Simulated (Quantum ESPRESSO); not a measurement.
# Band extrema and thermoelectric coefficients of CaS (Oldhamite), part 2 of 4

How do electrons and holes move in CaS (Oldhamite)? Find the band edges, their curvature and the transport coefficients against doping.

Quantum ESPRESSO 7.5; DFT LDA, scalar-relativistic, plane waves, PseudoDojo norm-conserving pseudopotentials.

So far, gap on the ground-state mesh (eV): step 2 (a first look on a coarse mesh) 2.14.

The database entry behind the starting cell differs from later determinations by our own check (0.1 to 0.3 % short, probably kX units), so it need not match the best structure at ambient conditions.

### 3. Ground state

The self-consistent density of the unstrained cell, on which its band runs build.

The input, scf.in:

```
&CONTROL
  calculation = 'scf'
  prefix      = 'x'
  outdir      = './tmp'
  pseudo_dir  = './pseudo'
  tprnfor     = .true.
  tstress     = .true.
/
&SYSTEM
  ibrav       = 0
  nat         = 2
  ntyp        = 2
  ecutwfc     = 72.0
  occupations = 'fixed'
  nbnd        = 10
/
&ELECTRONS
  conv_thr         = 1.0d-12
  mixing_beta      = 0.7
  electron_maxstep = 100
/
ATOMIC_SPECIES
 Ca     40.0780  Ca.upf
 S      32.0600  S.upf
CELL_PARAMETERS angstrom
     0.000000000    2.843000000    2.843000000
     2.843000000    0.000000000    2.843000000
     2.843000000    2.843000000    0.000000000
ATOMIC_POSITIONS crystal
 Ca     0.000000000   0.000000000   0.000000000
 S      0.500000000   0.500000000   0.500000000
K_POINTS automatic
 8 8 8 0 0 0
```

On the command line:

```sh
OMP_NUM_THREADS=1 mpirun -n 4 pw.x -nk 4 -in scf.in > scf.out
```

The log of the run:

```text
[banner, memory and clock lines left out]
Program PWSCF v.7.5

     Message from routine setup:
     using ibrav=0 with symmetry is DISCOURAGED, use correct ibrav instead

     G-vector sticks info

     bravais-lattice index     =            0
     lattice parameter (alat)  =       7.5979  a.u.
     unit-cell volume          =     310.1396 (a.u.)^3
     number of atoms/cell      =            2
     number of atomic types    =            2
     number of electrons       =        16.00
     number of Kohn-Sham states=           10
     kinetic-energy cutoff     =      72.0000  Ry
     charge density cutoff     =     288.0000  Ry
     scf convergence threshold =      1.0E-12
     mixing beta               =       0.7000
     number of iterations used =            8  plain     mixing
     Exchange-correlation= SLA  PW   NOGX NOGC
                           (   1   4   0   0   0   0   0)

     celldm(1)=   7.597850  celldm(2)=   0.000000  celldm(3)=   0.000000
     celldm(4)=   0.000000  celldm(5)=   0.000000  celldm(6)=   0.000000

     crystal axes: (cart. coord. in units of alat)
               a(1) = (   0.000000   0.707107   0.707107 )
               a(2) = (   0.707107   0.000000   0.707107 )
               a(3) = (   0.707107   0.707107   0.000000 )

     reciprocal axes: (cart. coord. in units 2 pi/alat)
               b(1) = ( -0.707107  0.707107  0.707107 )
               b(2) = (  0.707107 -0.707107  0.707107 )
               b(3) = (  0.707107  0.707107 -0.707107 )

     PseudoPot. # 1 for Ca read from file:
     ./pseudo/Ca.upf
     Pseudo is Norm-conserving + core correction, Zval = 10.0
     Using radial grid of 1724 points,  6 beta functions with:
                l(1) =   0
                l(2) =   0
                l(3) =   1
                l(4) =   1
                l(5) =   2
                l(6) =   2

     PseudoPot. # 2 for S  read from file:
     ./pseudo/S.upf
     Pseudo is Norm-conserving + core correction, Zval =  6.0
     Using radial grid of 1132 points,  6 beta functions with:
                l(1) =   0
                l(2) =   0
                l(3) =   1
                l(4) =   1
                l(5) =   2
                l(6) =   2

     atomic species   valence    mass     pseudopotential
     Ca               10.00    40.07800     Ca( 1.00)
     S                 6.00    32.06000     S ( 1.00)

     48 Sym. Ops., with inversion, found

   Cartesian axes

     site n.     atom                  positions (alat units)
         1        Ca     tau(   1) = (   0.0000000   0.0000000   0.0000000  )
         2        S      tau(   2) = (   0.7071068   0.7071068   0.7071068  )

     number of k points=    29
                       cart. coord. in units 2pi/alat
        k(    1) = (   0.0000000   0.0000000   0.0000000), wk =   0.0039062
        k(    2) = (   0.0883883   0.0883883  -0.0883883), wk =   0.0312500
        k(    3) = (   0.1767767   0.1767767  -0.1767767), wk =   0.0312500
        k(    4) = (   0.2651650   0.2651650  -0.2651650), wk =   0.0312500
        k(    5) = (  -0.3535534  -0.3535534   0.3535534), wk =   0.0156250
        k(    6) = (   0.1767767   0.0000000   0.0000000), wk =   0.0234375
        k(    7) = (   0.2651650   0.0883883  -0.0883883), wk =   0.0937500
        k(    8) = (   0.3535534   0.1767767  -0.1767767), wk =   0.0937500
        k(    9) = (  -0.2651650  -0.4419417   0.4419417), wk =   0.0937500
        k(   10) = (  -0.1767767  -0.3535534   0.3535534), wk =   0.0937500
        k(   11) = (  -0.0883883  -0.2651650   0.2651650), wk =   0.0937500
        k(   12) = (   0.0000000  -0.1767767   0.1767767), wk =   0.0468750
        k(   13) = (   0.3535534   0.0000000   0.0000000), wk =   0.0234375
        k(   14) = (   0.4419417   0.0883883  -0.0883883), wk =   0.0937500
        k(   15) = (  -0.1767767  -0.5303301   0.5303301), wk =   0.0937500
        k(   16) = (  -0.0883883  -0.4419417   0.4419417), wk =   0.0937500
[...]
k(   22) = (   0.3535534   0.1767767   0.0000000), wk =   0.0937500
        k(   23) = (  -0.2651650  -0.4419417   0.6187184), wk =   0.1875000
        k(   24) = (  -0.1767767  -0.3535534   0.5303301), wk =   0.0937500
        k(   25) = (  -0.1767767  -0.5303301   0.7071068), wk =   0.0937500
        k(   26) = (  -0.0883883  -0.4419417   0.6187184), wk =   0.1875000
        k(   27) = (   0.0000000  -0.3535534   0.5303301), wk =   0.0937500
        k(   28) = (  -0.7071068   0.1767767  -0.0000000), wk =   0.0468750
        k(   29) = (  -0.7071068   0.3535534   0.0000000), wk =   0.0234375

     Dense  grid:    25605 G-vectors     FFT dimensions: (  45,  45,  45)

     Initial potential from superposition of free atoms

     starting charge      15.9957, renormalised to      16.0000
     Starting wfcs are    9 randomized atomic wfcs +    1 random wfcs

     per-process dynamical memory:    25.1 Mb

     Self-consistent Calculation

     iteration #  1     ecut=    72.00 Ry     beta= 0.70
     Davidson diagonalization with overlap
     ethr =  1.00E-02,  avg # of iterations =  8.1

     Threshold (ethr) on eigenvalues was too large:
     Diagonalizing with lowered threshold

     Davidson diagonalization with overlap
     ethr =  5.61E-04,  avg # of iterations =  4.6

     total energy              =     -99.77255276 Ry
     estimated scf accuracy    <       0.07023534 Ry

     iteration #  2     ecut=    72.00 Ry     beta= 0.70
     Davidson diagonalization with overlap
     ethr =  4.39E-04,  avg # of iterations =  4.6

     total energy              =     -99.79010497 Ry
     estimated scf accuracy    <       0.03065673 Ry

     iteration #  3     ecut=    72.00 Ry     beta= 0.70
     Davidson diagonalization with overlap
     ethr =  1.92E-04,  avg # of iterations =  2.6

     total energy              =     -99.79690647 Ry
     estimated scf accuracy    <       0.00033478 Ry

     iteration #  4     ecut=    72.00 Ry     beta= 0.70
     Davidson diagonalization with overlap
     ethr =  2.09E-06,  avg # of iterations = 13.7

     total energy              =     -99.79717639 Ry
     estimated scf accuracy    <       0.00021445 Ry

     iteration #  5     ecut=    72.00 Ry     beta= 0.70
     Davidson diagonalization with overlap
     ethr =  1.34E-06,  avg # of iterations =  4.2

     total energy              =     -99.79723733 Ry
     estimated scf accuracy    <       0.00000688 Ry

     iteration #  6     ecut=    72.00 Ry     beta= 0.70
     Davidson diagonalization with overlap
     ethr =  4.30E-08,  avg # of iterations =  4.0

     total energy              =     -99.79724127 Ry
     estimated scf accuracy    <       0.00000003 Ry

     iteration #  7     ecut=    72.00 Ry     beta= 0.70
     Davidson diagonalization with overlap
     ethr =  2.03E-10,  avg # of iterations =  5.8

     total energy              =     -99.79724136 Ry
     estimated scf accuracy    <       0.00000003 Ry

     iteration #  8     ecut=    72.00 Ry     beta= 0.70
     Davidson diagonalization with overlap
     ethr =  2.03E-10,  avg # of iterations =  2.0

     total energy              =     -99.79724137 Ry
     estimated scf accuracy    <          2.1E-09 Ry

     iteration #  9     ecut=    72.00 Ry     beta= 0.70
     Davidson diagonalization with overlap
     ethr =  1.28E-11,  avg # of iterations =  4.2

     total energy              =     -99.79724137 Ry
     estimated scf accuracy    <          8.9E-10 Ry

     iteration # 10     ecut=    72.00 Ry     beta= 0.70
     Davidson diagonalization with overlap
     ethr =  5.58E-12,  avg # of iterations =  2.0

     total energy              =     -99.79724137 Ry
     estimated scf accuracy    <          7.7E-11 Ry

     iteration # 11     ecut=    72.00 Ry     beta= 0.70
     Davidson diagonalization with overlap
     ethr =  4.80E-13,  avg # of iterations =  4.2

     total energy              =     -99.79724137 Ry
     estimated scf accuracy    <          3.0E-12 Ry

     iteration # 12     ecut=    72.00 Ry     beta= 0.70
     Davidson diagonalization with overlap
     ethr =  1.00E-13,  avg # of iterations =  2.6

     End of self-consistent calculation

          k = 0.0000 0.0000 0.0000 (  3143 PWs)   bands (ev):

   -32.9683 -14.1847 -14.1847 -14.1847  -5.4590   5.8594   5.8594   5.8594
     9.7622   9.8247

          k = 0.0884 0.0884-0.0884 (  3203 PWs)   bands (ev):

   -32.9665 -14.2119 -14.1868 -14.1868  -5.3474   5.1658   5.6231   5.6231
     9.8108  10.0569

          k = 0.1768 0.1768-0.1768 (  3203 PWs)   bands (ev):

   -32.9621 -14.2762 -14.1918 -14.1918  -5.0640   3.9680   5.1633   5.1633
     9.9406  10.6433

          k = 0.2652 0.2652-0.2652 (  3200 PWs)   bands (ev):

   -32.9576 -14.3387 -14.1969 -14.1969  -4.7550   3.0263   4.7960   4.7960
    10.3797  11.4219

          k =-0.3536-0.3536 0.3536 (  3178 PWs)   bands (ev):

   -32.9558 -14.3642 -14.1989 -14.1989  -4.6172   2.6706   4.6616   4.6616
    10.8829  11.7563

          k = 0.1768 0.0000 0.0000 (  3203 PWs)   bands (ev):

   -32.9659 -14.2103 -14.1924 -14.1924  -5.3180   4.9242   5.6497   5.6497
     9.4597  10.2335

          k = 0.2652 0.0884-0.0884 (  3211 PWs)   bands (ev):

   -32.9623 -14.2565 -14.1999 -14.1965  -5.1123   4.1303   5.2321   5.3404
     9.4213  10.6608

          k = 0.3536 0.1768-0.1768 (  3223 PWs)   bands (ev):

   -32.9579 -14.3151 -14.2049 -14.2038  -4.8343   3.3363   4.7487   4.9570
     9.8095  11.3930

          k =-0.2652-0.4419 0.4419 (  3195 PWs)   bands (ev):

   -32.9552 -14.3499 -14.2122 -14.2045  -4.6477   2.8749   4.5234   4.7116
    10.5252  11.7307

          k =-0.1768-0.3536 0.3536 (  3195 PWs)   bands (ev):

   -32.9558 -14.3423 -14.2164 -14.1990  -4.6825   2.9617   4.5966   4.6941
    10.6464  11.7261

          k =-0.0884-0.2652 0.2652 (  3205 PWs)   bands (ev):

   -32.9594 -14.2975 -14.2126 -14.1915  -4.9135   3.5689   4.9108   4.9328
    10.1866  10.7286

          k = 0.0000-0.1768 0.1768 (  3221 PWs)   bands (ev):

   -32.9638 -14.2432 -14.2006 -14.1865  -5.1862   4.4448   5.2857   5.3956
     9.9825  10.4929

          k = 0.3536 0.0000 0.0000 (  3207 PWs)   bands (ev):

   -32.9600 -14.2630 -14.2108 -14.2108  -5.0347   3.8332   5.3088   5.3088
     8.7570  10.8445

          k = 0.4419 0.0884-0.0884 (  3201 PWs)   bands (ev):

   -32.9565 -14.2959 -14.2220 -14.2184  -4.8740   3.5157   4.8945   5.0885
     8.8247  11.5112

          k =-0.1768-0.5303 0.5303 (  3191 PWs)   bands (ev):

   -32.9538 -14.3192 -14.2401 -14.2180  -4.7194   3.3451   4.3476   4.8384
     9.4820  11.9911

          k =-0.0884-0.4419 0.4419 (  3194 PWs)   bands (ev):

   -32.9536 -14.3197 -14.2546 -14.2101  -4.6639   3.2740   4.1761   4.6984
    10.5060  11.3636

          k = 0.0000-0.3536 0.3536 (  3190 PWs)   bands (ev):

[...]
k = 0.5303-0.0000 0.0000 (  3206 PWs)   bands (ev):

[...]
k =-0.0884-0.6187 0.6187 (  3213 PWs)   bands (ev):

[...]
k = 0.0000-0.5303 0.5303 (  3200 PWs)   bands (ev):

[...]
k =-0.7071 0.0000 0.0000 (  3250 PWs)   bands (ev):

[...]
k = 0.3536 0.1768 0.0000 (  3203 PWs)   bands (ev):

   -32.9588 -14.2864 -14.2205 -14.2000  -4.9290   3.6431   4.9787   4.9809
     9.4729  10.9906

          k =-0.2652-0.4419 0.6187 (  3199 PWs)   bands (ev):

   -32.9553 -14.3176 -14.2347 -14.2079  -4.7378   3.2831   4.5085   4.7462
     9.9869  11.5533

          k =-0.1768-0.3536 0.5303 (  3186 PWs)   bands (ev):

   -32.9538 -14.3311 -14.2382 -14.2129  -4.6559   3.1482   4.3168   4.6556
    10.6607  10.9823

          k =-0.1768-0.5303 0.7071 (  3187 PWs)   bands (ev):

   -32.9539 -14.3057 -14.2405 -14.2263  -4.7810   3.4873   4.7105   4.7597
     8.9983  11.4169

          k =-0.0884-0.4419 0.6187 (  3196 PWs)   bands (ev):

   -32.9524 -14.3014 -14.2627 -14.2304  -4.7021   3.6290   4.1566   4.6155
     9.7356  11.3833

          k = 0.0000-0.3536 0.5303 (  3205 PWs)   bands (ev):

   -32.9530 -14.3020 -14.2673 -14.2204  -4.6831   3.5055   4.1360   4.5970
    10.6320  10.7548

          k =-0.7071 0.1768-0.0000 (  3200 PWs)   bands (ev):

   -32.9518 -14.3052 -14.2487 -14.2425  -4.7571   3.6526   4.6187   4.6242
     8.8269  11.5222

          k =-0.7071 0.3536 0.0000 (  3188 PWs)   bands (ev):

   -32.9518 -14.2770 -14.2770 -14.2479  -4.6952   4.0280   4.0280   4.2583
    10.5086  10.5087

     highest occupied, lowest unoccupied level (ev):     5.8594    8.0013

!    total energy              =     -99.79724137 Ry
     estimated scf accuracy    <          7.2E-14 Ry

     The total energy is the sum of the following terms:
     one-electron contribution =     -27.38285111 Ry
     hartree contribution      =      18.76031938 Ry
     xc contribution           =     -20.97364871 Ry
     ewald contribution        =     -70.20106092 Ry

     convergence has been achieved in  12 iterations

     Forces acting on atoms (cartesian axes, Ry/au):

     atom    1 type  1   force =    -0.00000000   -0.00000000    0.00000000
     atom    2 type  2   force =     0.00000000    0.00000000   -0.00000000

     Total force =     0.000000     Total SCF correction =     0.000000

     Computing stress (Cartesian axis) and pressure

          total   stress  (Ry/bohr**3)                   (kbar)     P=      -38.94
  -0.00026473  -0.00000000  -0.00000000          -38.94       -0.00       -0.00
  -0.00000000  -0.00026473  -0.00000000           -0.00      -38.94       -0.00
   0.00000000  -0.00000000  -0.00026473            0.00       -0.00      -38.94

     XML data file, charge density, pseudopotentials, collected wavefunctions
```

The job ended after 5.5 s (4 MPI ranks of Intel Xeon 6975P-C (Granite Rapids), shared host; peak memory 0.08 GiB).

This step gave:

- free energy: -1357.8106 eV
- energy per atom: -678.9053 eV
- pressure: -3.894 GPa
- gap on the ground-state mesh: 2.142 eV

At this level the gap is 2.14 eV on the k-mesh of the self-consistent run, which can miss the band edges.

(Continued in part 3 of 4.)

[Launcher and loader lines and one remark on files are left out of these logs.]

[Logs are printed without paths, hosts, clocks, repeated set-up lines and the standing remarks that a program may print on its own settings, such as how far it seeks lower states.]

[Hosts, paths, dates, database ids (printed as entryN), source tags and the programs' standing remarks are cut or masked in the printed files.]
